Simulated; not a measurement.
## Phonons of LuN (Fm-3m) against volume

Does LuN (Fm-3m) expand much on heating, by its phonons?

Program: an electronic-structure code. Level of theory: DFT PBEsol, scalar-relativistic, plane waves, PAW; PAW set soft_1. Results are calculated unless marked as measured.

## (1) The structure

It takes space group Fm-3m (No. 225, cubic). The conventional cell has a = 4.702 Å, b = 4.702 Å, c = 4.702 Å, α = 90.00°, β = 90.00°, γ = 90.00°. Nearest to Lu lie 6 N at 2.35 Å. N has 6 Lu at 2.35 Å nearest. Farther neighbours and most contacts between anions are not listed.

Structure file:

```cif
data_structure
_symmetry_space_group_name_H-M 'Fm-3m'
_symmetry_Int_Tables_number 225
_cell_length_a 4.7017
_cell_length_b 4.7017
_cell_length_c 4.7017
_cell_angle_alpha 90.000
_cell_angle_beta 90.000
_cell_angle_gamma 90.000
_cell_volume 103.94
loop_
_atom_site_label
_atom_site_type_symbol
_atom_site_symmetry_multiplicity
_atom_site_Wyckoff_symbol
_atom_site_fract_x
_atom_site_fract_y
_atom_site_fract_z
_atom_site_occupancy
Lu1 Lu 4 a 0.00000 0.00000 0.00000 1
N1 N 4 b 0.50000 0.00000 0.00000 1
```

## (2) The dispersion

The cell comes from relaxations at this level that are not shown. Stability and thermal properties need the whole zone. Linear response on a 4×4×4 q mesh gives force constants as far as a supercell of that size would.

input.yaml reads:

```yaml
crystal:
  lattice:
    - [0.0, 2.3508731303, 2.3508731303]
    - [2.3508731303, 0.0, 2.3508731303]
    - [2.3508731303, 2.3508731303, 0.0]
  atoms:
    - { symbol: Lu, position: [0.0, 0.0, 0.0] }
    - { symbol: "N", position: [0.5, 0.5, 0.5] }
kpoints:
  mp_grid: { grid: [16, 16, 16] }
hamiltonian:
  xc: pbesol
  pseudopotentials: { kind: paw, paw: { folder: soft_1 }, xc_functional: pbe }
scf:
  occupations: { method: methfessel_paxton, width: 0.2 }
output:
  eigenvalues: true
phonons:
  method: dfpt
  qmesh: [4, 4, 4]
  temperatures: { t_max: 1000, t_step: 50 }
  qpath:
    path:
      - [[0.0, 0.0, 0.0], [0.5, 0.0, 0.5], [0.625, 0.25, 0.625]]
      - [[0.375, 0.375, 0.75], [0.0, 0.0, 0.0], [0.5, 0.5, 0.5], [0.5, 0.25, 0.75], [0.5, 0.0, 0.5]]
    npoints: 10
```

Run with:

```sh
$ dft run input.yaml --threads 4 --pin off --max-ram 10240MiB --backend cpu --events-out ev --progress --plain --runs-dir out
```

Numbers of over 12 decimals in the logs are rounded to 6 here.

The log of the run:

```text
Engine: dft, aarch64-unknown-linux-gnu
Pseudopotentials: kind: paw
Pseudopotential: Lu, paw, valence charge 25, recommended cutoff 420 eV (normal), soft_1/Lu.paw
Pseudopotential: N, paw, valence charge 5, recommended cutoff 420 eV (normal), soft_1/N.paw
Functional definition: PBEsol
  exchange = pbesol_x
  correlation = pbesol_c
Crystal: 2 atoms, lattice volume = 25.985 Å³
Basis set: ecut = 420 eV, 531 PW (Γ), exchange–correlation on 48×48×48 points (8 copies of the dense FFT grid, shifted against one another)
Bands: 19, of which v1, the nominal top of the filled ones, is band 15 counted from 1 (14 counted from 0)
Symmetry: 48 space group operations
k-points: 145 of 4096
Non-local potential: Lu, projectors of the file, l = 0: 3, l = 1: 2, l = 2: 2, l = 3: 3
Non-local potential: N, projectors of the file, l = 0: 2, l = 1: 2, l = 2: 1
PAW form: soft (Blöchl's): semilocal exchange-correlation on the pseudo side does not see the compensation charge
PAW frozen core: Lu, regenerated for the run's functional, and the local potential with it (the file was generated under x = pbe(κ = 0.804, μ = 0.219515), c = pbe(β = 0.066725))
PAW frozen core: N, regenerated for the run's functional, and the local potential with it (the file was generated under x = pbe(κ = 0.804, μ = 0.219515), c = pbe(β = 0.066725))
PAW one-centre angular grid: Lu, 590 points (default); XC on 64 Gauss nodes
PAW one-centre angular grid: N, 110 points (default); XC on 64 Gauss nodes
Initial density: superposition of atomic densities (chi_scale 0.1, normalization cell, long waves kept (reshape's long-wave potential 0.00 eV rms))
Initial wavefunctions: pseudopotential atomic-orbital guess
Functional: x = pbesol(κ = 0.804, μ = 0.123457), c = pbesol(β = 0.046)
SCF iter   1: F=—  HF=-14994.532428 eV  |F-HF|=—  |Δ(HF+E_count)|=         —  Δρ=5.03e-2  dr2=4.87e-1  ethr=3.10e-3  ⟨swp⟩=5.3  Hψ=15748  notcnv=0
preconditioner: auto → Kerker (q_TF=auto, 2.794 Å⁻¹)  [metal: Δε(μ)=0.114 eV  Ē_g=14.730 eV  σ=0.200 eV  W_gap=0.41  n_scr=14 (ndim 8)  ℏωp=38.5 eV  f_vac=0.000  D(μ)=0.03/eV (n_scr^D=0)]
SCF iter   2: F=—  HF=-14994.474641 eV  |F-HF|=—  |Δ(HF+E_count)|=   5.78e-2  S|Δr|=    0.00e0  Δρ=3.16e-2  dr2=1.63e-1  ethr=1.62e-3  ⟨swp⟩=2.5  Hψ=5783  notcnv=0
SCF iter   3: F=—  HF=-14994.467206 eV  |F-HF|=—  |Δ(HF+E_count)|=   7.44e-3  S|Δr|=    0.00e0  Δρ=1.15e-2  dr2=3.48e-2  ethr=5.43e-4  ⟨swp⟩=2.4  Hψ=4833  notcnv=0
SCF iter   4: F=—  HF=-14994.444483 eV  |F-HF|=—  |Δ(HF+E_count)|=   2.27e-2  S|Δr|=    0.00e0  Δρ=5.51e-3  dr2=6.11e-3  ethr=1.16e-4  ⟨swp⟩=3.2  Hψ=7826  notcnv=0
SCF iter   5: F=—  HF=-14994.443716 eV  |F-HF|=—  |Δ(HF+E_count)|=   7.66e-4  S|Δr|=    0.00e0  Δρ=2.69e-3  dr2=1.18e-3  ethr=2.04e-5  ⟨swp⟩=3.0  Hψ=5659  notcnv=0
SCF iter   6: F=—  HF=-14994.444234 eV  |F-HF|=—  |Δ(HF+E_count)|=   5.18e-4  S|Δr|=    0.00e0  Δρ=7.10e-4  dr2=9.63e-5  ethr=3.93e-6  ⟨swp⟩=2.4  Hψ=5036  notcnv=0
SCF iter   7: F=—  HF=-14994.444244 eV  |F-HF|=—  |Δ(HF+E_count)|=   9.82e-6  S|Δr|=    0.00e0  Δρ=1.71e-4  dr2=5.77e-6  ethr=3.21e-7  ⟨swp⟩=2.2  Hψ=4683  notcnv=0
SCF iter   8: F=—  HF=-14994.444246 eV  |F-HF|=—  |Δ(HF+E_count)|=   2.51e-6  S|Δr|=    0.00e0  Δρ=6.58e-5  dr2=7.91e-7  ethr=1.92e-8  ⟨swp⟩=2.6  Hψ=5407  notcnv=0
SCF iter   9: F=—  HF=-14994.444245 eV  |F-HF|=—  |Δ(HF+E_count)|=   9.88e-7  S|Δr|=    0.00e0  Δρ=1.22e-5  dr2=2.54e-8  ethr=2.64e-9  ⟨swp⟩=3.0  Hψ=6097  notcnv=0
SCF iter  10: F=—  HF=-14994.444245 eV  |F-HF|=—  |Δ(HF+E_count)|=   8.69e-9  S|Δr|=    0.00e0  Δρ=4.23e-6  dr2=4.00e-9  ethr=8.48e-11  ⟨swp⟩=2.7  Hψ=5382  notcnv=0
SCF iter  11: F=—  HF=-14994.444245 eV  |F-HF|=—  |Δ(HF+E_count)|=  8.15e-10  S|Δr|=    0.00e0  Δρ=4.96e-7  dr2=4.82e-11  ethr=1.33e-11  ⟨swp⟩=2.4  Hψ=4990  notcnv=0
SCF iter  12: F=-14994.444245 eV  HF=-14994.444245 eV  |F-HF|=0.00e0  |Δ(HF+E_count)|=  7.28e-12  S|Δr|=    0.00e0  Δρ=1.14e-7  dr2=3.22e-12  ethr=1.00e-12  ⟨swp⟩=9.9  Hψ=21307  notcnv=0
SCF 1 converged in 12 iterations: F = -14994.444245 eV  dr2 = 3.22e-12
  greatest PAW one-centre occupation: 0.998 electrons in one spin orbital (limit 2), on the Lu atom at site 0 (counted from 0), in its partial waves of l = 0
Initial density: read from a saved state, or passed on in memory by an earlier SCF of this step, an earlier step, the calling program or the single point that the run made first
iter 1 solved again at ethr=1.86e-8 eV; its pass at ethr=3.10e-3 eV (dr2=5.57e-6 eV) is discarded
SCF iter   1: F=—  HF=-14994.444245 eV  |F-HF|=—  |Δ(HF+E_count)|=         —  Δρ=2.12e-7  dr2=1.25e-11  ethr=1.86e-8  ⟨swp⟩=6.1  Hψ=30650  notcnv=0
eigensolver tolerance schedule: the retry pair's looser diagonalisation over-reported the residual by 445441.06 of it (diagonalisation noise at an unbounded share of the residual, at the tolerance the schedule requests for it); recorded, not acted on — ethr = c·dr2/N_el stays at c = 1.0e-1
preconditioner: auto → Kerker (q_TF=auto, 2.794 Å⁻¹)  [metal: Δε(μ)=0.127 eV  Ē_g=14.469 eV  σ=0.200 eV  W_gap=0.49  n_scr=14 (ndim 8)  ℏωp=38.5 eV  f_vac=0.000  D(μ)=0.06/eV (n_scr^D=0)]
SCF iter   2: F=—  HF=-14994.444245 eV  |F-HF|=—  |Δ(HF+E_count)|=   1.31e-7  S|Δr|=    0.00e0  Δρ=1.58e-7  dr2=6.52e-12  ethr=1.00e-12  ⟨swp⟩=7.1  Hψ=22771  notcnv=0
SCF iter   3: F=-14994.444245 eV  HF=-14994.444245 eV  |F-HF|=3.64e-12  |Δ(HF+E_count)|=    0.00e0  S|Δr|=    0.00e0  Δρ=8.29e-8  dr2=1.77e-12  ethr=1.00e-12  ⟨swp⟩=3.3  Hψ=8867  notcnv=0
SCF 2 converged in 3 iterations: F = -14994.444245 eV  dr2 = 1.77e-12
phonons: the bands overlap, so this run is a metal and interpolates without the dipole-dipole term. If the crystal is really an insulator or semiconductor, its LO-TO splitting is missing
NSCF: frozen V_eff on 145 k-points
WARN: eigensolver did not converge in 10 slots of this pass, the one above among them; of largest residual over every band (k=113): 1 band(s) unlocked (lowest unlocked band 18, counted from 0; max residual 3.72e-3 eV among the unlocked bands, 3.72e-3 eV over every band); of lowest unlocked band (k=49): band 18
NSCF: frozen V_eff on 349 k-points
DFPT response loops at q = (0, 0, 0) (fractional): preconditioner auto → Kerker (q_TF=auto, 2.794 Å⁻¹) (partly filled bands, converged f_vac=0.000); β = 1.00, the filter's whole step (`scf.mixing.beta` (0.50) is not read by the response loops under this deck's `scf.mixing.preconditioner`; to damp them name `kerker` or `kerker_dos`, under which they read `scf.mixing.beta`, and type it under 1.00, their step now; both keys bind the ground state too); Broyden in place of MSR1
NSCF: frozen V_eff on 4352 k-points
DFPT response loops at q = (0, 0, 0.25) (fractional): mixed as the last ones told, above
NSCF: frozen V_eff on 2196 k-points
DFPT response loops at q = (0, 0, -0.5) (fractional): mixed as the last ones told, above
NSCF: frozen V_eff on 2320 k-points
DFPT response loops at q = (0, 0.25, 0.25) (fractional): mixed as the last ones told, above
NSCF: frozen V_eff on 8192 k-points
DFPT response loops at q = (0, 0.25, -0.5) (fractional): mixed as the last ones told, above
NSCF: frozen V_eff on 4352 k-points
DFPT response loops at q = (0, 0.25, -0.25) (fractional): mixed as the last ones told, above
NSCF: frozen V_eff on 1242 k-points
DFPT response loops at q = (0, -0.5, -0.5) (fractional): mixed as the last ones told, above
NSCF: frozen V_eff on 2320 k-points
DFPT response loops at q = (0.25, -0.5, -0.25) (fractional): mixed as the last ones told, above
SCF converged after 12 iterations
Stability not checked: this state was not tested for a lower state beside it, because cold or Methfessel-Paxton smearing, or corrected tetrahedra, fill the levels in a way that the test cannot read (fill_not_monotonic; see scf.lower_state_search)
Free energy (F): -14994.444245 eV
Harris-Foulkes:  -14994.444245 eV  (|F-HF|=0.00e0)
Internal energy: -14994.444596 eV  (E = F + TS)
E sigma→0 (E₀):  -14994.444333 eV
Entropy (-TS):   0.000351 eV (0.176 meV/atom)
Fermi energy:    17.218139 eV
Step filling:    the computed levels leave a gap of 0.0000 eV = 0.0 smearing widths at the electron count; against every level under it full and every level over it empty, smearing changes F+E_penalty+E_count by +0.026 meV and its σ→0 estimate by -0.061 meV
--- Per-component energies (eV) ---
  E_band       = 171.540614
  E_kinetic    = 552.168690
  E_local      = -6164.355640  (includes V_loc(G=0)·N_el)
  E_nonlocal   = 717.592297
  E_hartree    = 2570.667620
  E_xc         = -268.365919
  E_vxc        = -331.274696  (∫ρ·V_xc dr)
  E_paw        = -7422.649165  (= ΣΔE_a)
  E_vpaw       = 256.073911  (= ΣTr[D̂ρ^β])
  E_aug_tail   = 0.000835  (compensation charges beyond the density's cutoff)
  E_ewald      = -4980.723298
  E_core_change = 1.219983  (= ΣΔE_core)
  E_smearing   = 0.000351  (= −TS)
  E_closure    = 0.000000  (closes the sum)
  Σ components = -14994.444245   (vs F -14994.444245, Δ=0.00e0)
--- Band table (eV; the first three rows and the last of 145) ---
  k-point 0: bands = [... 11 lower, 14.1376, 17.3167, 17.3167, 17.3167, 20.3995, 20.3995, 20.3995, 20.8842]
  k-point 1: bands = [... 11 lower, 14.1377, 16.9779, 17.1404, 17.1404, 20.4484, 20.5226, 20.5226, 21.1912]
  k-point 2: bands = [... 11 lower, 14.1383, 16.2345, 16.7072, 16.7072, 20.5289, 20.8608, 20.8608, 21.9459]
  k-point 144: bands = [... 11 lower, 14.1267, 14.8179, 14.9609, 14.9609, 21.4807, 21.4807, 25.6939, 26.2944]
--- Phonons (Γ-DFPT): 2 representative perturbations + reference (Σ response iterations 6) ---
  ASR residual: 6.519e-5 → 0.000e0 eV/Å²; symmetrization residual: 1.680e-6 eV/Å²
  ASR residual per site (eV/Å²): 1.74e-5 6.52e-5
  Γ frequencies (cm⁻¹): 0.00 0.00 0.00 235.29 235.29 235.29
--- Phonons (arbitrary-q DFPT): 8 irreducible q on the 4×4×4 mesh ---
  q = [0.0000, 0.0000, 0.0000] (star 1, of the zone-centre solve; hermiticity 1.27e-6, symmetrization 5.24e-12): 0.00 0.00 0.00 235.29 235.29 235.29
  q = [0.0000, 0.0000, 0.2500] (star 8, 2 solved perturbations on 2176 of 4096 k-point pairs; hermiticity 7.82e-8, symmetrization 9.24e-13): 82.17 82.17 156.95 363.69 363.69 562.08
  q = [0.0000, 0.0000, -0.5000] (star 4, 2 solved perturbations on 1098 of 4096 k-point pairs; hermiticity 7.36e-10, symmetrization 3.68e-10): 106.98 106.98 225.52 429.32 429.32 586.32
  q = [0.0000, 0.2500, 0.2500] (star 6, 4 solved perturbations in 3616 linear systems a pass and spin channel, the states on 1160 of 4096 k-point pairs; hermiticity 1.39e-7, symmetrization 2.39e-13): 96.90 96.90 149.90 320.77 320.77 545.28
  q = [0.0000, 0.2500, -0.5000] (star 24, 4 solved perturbations in 12544 linear systems a pass and spin channel, the states on 4096 of 4096 k-point pairs; hermiticity 4.99e-8, symmetrization 5.03e-10): 119.48 137.88 191.02 393.22 442.99 526.31
  q = [0.0000, 0.2500, -0.2500] (star 12, 4 solved perturbations in 6672 linear systems a pass and spin channel, the states on 2176 of 4096 k-point pairs; hermiticity 1.22e-7, symmetrization 1.26e-12): 105.91 133.50 190.13 408.36 430.91 558.72
  q = [0.0000, -0.5000, -0.5000] (star 3, 4 solved perturbations in 1940 linear systems a pass and spin channel, the states on 621 of 4096 k-point pairs; hermiticity 1.14e-7, symmetrization 6.22e-9): 126.16 126.16 179.65 322.65 322.65 484.58
  q = [0.2500, -0.5000, -0.2500] (star 6, 4 solved perturbations in 3498 linear systems a pass and spin channel, the states on 1160 of 4096 k-point pairs; hermiticity 7.19e-8, symmetrization 1.57e-8): 155.82 159.09 159.09 443.76 443.76 483.87
  sum rule: each row above includes the acoustic sum rule's correction from the zone centre's row sums; it moved no ω² by more than (1.13 cm⁻¹)²
  mesh force constants: q→R imaginary residual 9.27e-19; ASR residual 6.519e-5 → 0.000e0 eV/Å²; symmetrization residual 5.329e-15 eV/Å²
  interpolated dispersion: 62 rows × 6 modes
  density of states and harmonic sums: on the 24×24×24 q-mesh, interpolated from the force constants of a 4×4×4 supercell (no non-analytic term)
  largest difference from the sums on the solved wave vectors: F 1.03e-2 eV, S 1.43e-5 and C_V 4.02e-6 eV/K
  zero-point energy: 0.108180 eV/cell   skipped modes (ω ≤ 0): 3   left out of the sums: 3.62e-5 of the cell's modes: C_V's classical limit lies that fraction below 3 k_B per atom; for a crystal, a wire or a layer, F and S can be off by more, and a phonons.interpolated_qmesh denser along its periods is the remedy for the sampling
```

Run time: 7.2 min. Hardware: 4 threads of Arm Neoverse V2, shared host; peak memory 5.1 GiB.

Numbers from this step:

```yaml
volume_per_atom: 12.99 Å³
gap_on_the_k_mesh: 0 eV
sum_rule_residual_before_enforcement: 6.52e-5 eV/Å²
lowest_frequency_on_the_path: 0 cm⁻¹
point_group: m-3m
highest_frequency_on_the_path_or_at_a_solved_wavevector: 600.8 cm⁻¹
mean_frequency: 290.9 cm⁻¹
debye_temperature_second_moment: 620 K
logarithmic_mean_frequency: 241 cm⁻¹
highest_optical_mode_at_the_zone_centre_no_lo_to_term: 235.3 cm⁻¹
lowest_optical_zone_centre_mode: 235.3 cm⁻¹
lowest_mode_on_the_q_mesh_acoustic_modes_at_gamma_apart: 82.17 cm⁻¹
zero_point_energy_per_atom: 54.09 meV
heat_capacity_at_300_k: 20.65 J/(mol atoms K)
vibrational_entropy_at_300_k: 23.72 J/(mol atoms K)
```

Frequencies (cm⁻¹) solved at each irreducible wavevector; negative means imaginary. Frequencies by wavevector, by row:

```tsv
q in reciprocal lattice units	star	mode 1	mode 2	mode 3	mode 4	mode 5	mode 6
0 0 0	1	0	0	0	235.3	235.3	235.3
0 0 0.25	8	82.2	82.2	156.9	363.7	363.7	562.1
0 0 -0.5	4	107	107	225.5	429.3	429.3	586.3
0 0.25 0.25	6	96.9	96.9	149.9	320.8	320.8	545.3
0 0.25 -0.5	24	119.5	137.9	191	393.2	443	526.3
0 0.25 -0.25	12	105.9	133.5	190.1	408.4	430.9	558.7
0 -0.5 -0.5	3	126.2	126.2	179.7	322.6	322.6	484.6
0.25 -0.5 -0.25	6	155.8	159.1	159.1	443.8	443.8	483.9
```

Symmetry leaves 8 wavevectors to solve. The lowest mode among them, the acoustic zeros apart, lies at q = (0, 0, 0.25) and is real, 82.2 cm⁻¹.

## (3) Relaxing at another volume, volume ratio 0.97

The volume is scaled by 0.97 and held; symmetry leaves nothing to relax, so this is a single point. The modes can then be followed against volume.

input.yaml, the sections that differ from step 2:

```yaml
crystal:
  lattice:
    - [0.0, 2.3271253134, 2.3271253134]
    - [2.3271253134, 0.0, 2.3271253134]
    - [2.3271253134, 2.3271253134, 0.0]
  atoms:
    - { symbol: Lu, position: [0.0, 0.0, 0.0] }
    - { symbol: "N", position: [0.5, 0.5, 0.5] }
output:
  forces: true
  stress: true
  eigenvalues: true
# kpoints, hamiltonian, scf: as in step 2
# phonons: removed
```

The log of the run:

```text
[...]
Crystal: 2 atoms, lattice volume = 25.205 Å³
Basis set: ecut = 420 eV, 531 PW (Γ), exchange–correlation on 48×48×48 points (8 copies of the dense FFT grid, shifted against one another)
Bands: 19, of which v1, the nominal top of the filled ones, is band 15 counted from 1 (14 counted from 0)
Symmetry: 48 space group operations
[...]
k-points: 145 of 4096
[...]
--- Band table (eV; the first three rows and the last of 145) ---
  k-point 0: bands = [... 11 lower, 14.8273, 17.9510, 17.9510, 17.9510, 21.0120, 21.0120, 21.0120, 21.7668]
  k-point 1: bands = [... 11 lower, 14.8275, 17.6131, 17.7662, 17.7662, 21.0718, 21.1400, 21.1400, 22.0645]
  k-point 2: bands = [... 11 lower, 14.8281, 16.8692, 17.3150, 17.3150, 21.1726, 21.4910, 21.4910, 22.8093]
  k-point 144: bands = [... 11 lower, 14.8142, 15.4408, 15.5612, 15.5612, 22.1448, 22.1448, 26.5906, 27.1406]
[key lines of the parts left out:]
SCF converged after 9 iterations
Free energy (F): -14994.430102 eV
Fermi energy:    17.826587 eV
P = ⅓ Tr σ = 5.9592 GPa (59.592 kbar)
```

The job ended after 1.7 s (4 threads; peak memory 0.37 GiB).

This step gave:

- pressure: 5.959 GPa
- volume per atom: 12.60 Å³

The run ends at a pressure of 5.96 GPa.

[end of part 1 of 2]

[Logs are printed without paths, hosts, clocks, repeated set-up lines and the standing remarks that a program may print on its own settings, such as how far it seeks lower states.]

[Hosts, paths, dates, database ids (printed as entryN), source tags and the programs' standing remarks are cut or masked in the printed files.]
